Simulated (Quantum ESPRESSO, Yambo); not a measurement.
AlAs (F-43m), treated twice.

```
Al As
1.0
     0.00000    2.83040    2.83040
     2.83040    0.00000    2.83040
     2.83040    2.83040    0.00000
Al As
1 1
Direct
  0.00000 0.00000 0.00000
  0.25000 0.25000 0.25000
```

The cell and positions come from the Crystallography Open Database and are kept as given unless a step says otherwise.

The first (Yambo, G0W0 on PBE, norm-conserving files, 4×4×4 mesh, 231 bands, screening to 231.3 eV, Godby-Needs plasmon pole) moved the gap on the mesh from 1.44 eV to 2.05 eV.

**Question.** What gap does the second give (Yambo, G0W0 on PBE with spin-orbit coupling, norm-conserving files, 4×4×4 mesh, 180 bands, screening to 136.1 eV, Godby-Needs plasmon pole)?

1.82 eV, that is −0.23 eV from the first. Spin-orbit coupling splits the edge states.

In the G0W0 run levels were corrected at 2 k points alone, so a gap called «on the mesh» is the least over those, and an edge elsewhere would be missed.

The 4×4×4 mesh is coarse for this cell, which bears on the long-range parts of exchange and screening.

Measured cost of this study's runs, whether or not they are used above (AlAs, 2 atoms, cutoff 100 Ry), all on 4 MPI ranks of Arm Neoverse V1, shared host:

| program | run | level | k-mesh | bands | wall time |
| --- | --- | --- | --- | --- | --- |
| Quantum ESPRESSO's pw.x | SCF | PBE | 6×6×6 | – | 8.3 s |
| Quantum ESPRESSO's pw.x | states at fixed density | PBE | 4×4×4 | 231 | 27 s |
| Quantum ESPRESSO's pw.x | SCF | PBE, spin-orbit | 6×6×6 | – | 33 s |
| Quantum ESPRESSO's pw.x | states at fixed density | PBE, spin-orbit | 4×4×4 | 462 | 2.9 min |

Each time is that of one step. Some steps read the files of earlier runs, which need not all be listed here.

[Paths, hosts, dates, memory and timing lines, banners, echoed tables and standing remarks are left out of the program output.]

[Logs are printed without paths, hosts, clocks, repeated set-up lines and the standing remarks that a program may print on its own settings, such as how far it seeks lower states.]

[Runs of the session that timed out or met a known fault of the program may be left out.]

[Hosts, paths, dates, database ids (printed as entryN), source tags and the programs' standing remarks are cut or masked in the printed files.]

[This study's Quantum ESPRESSO runs used version 7.5.]
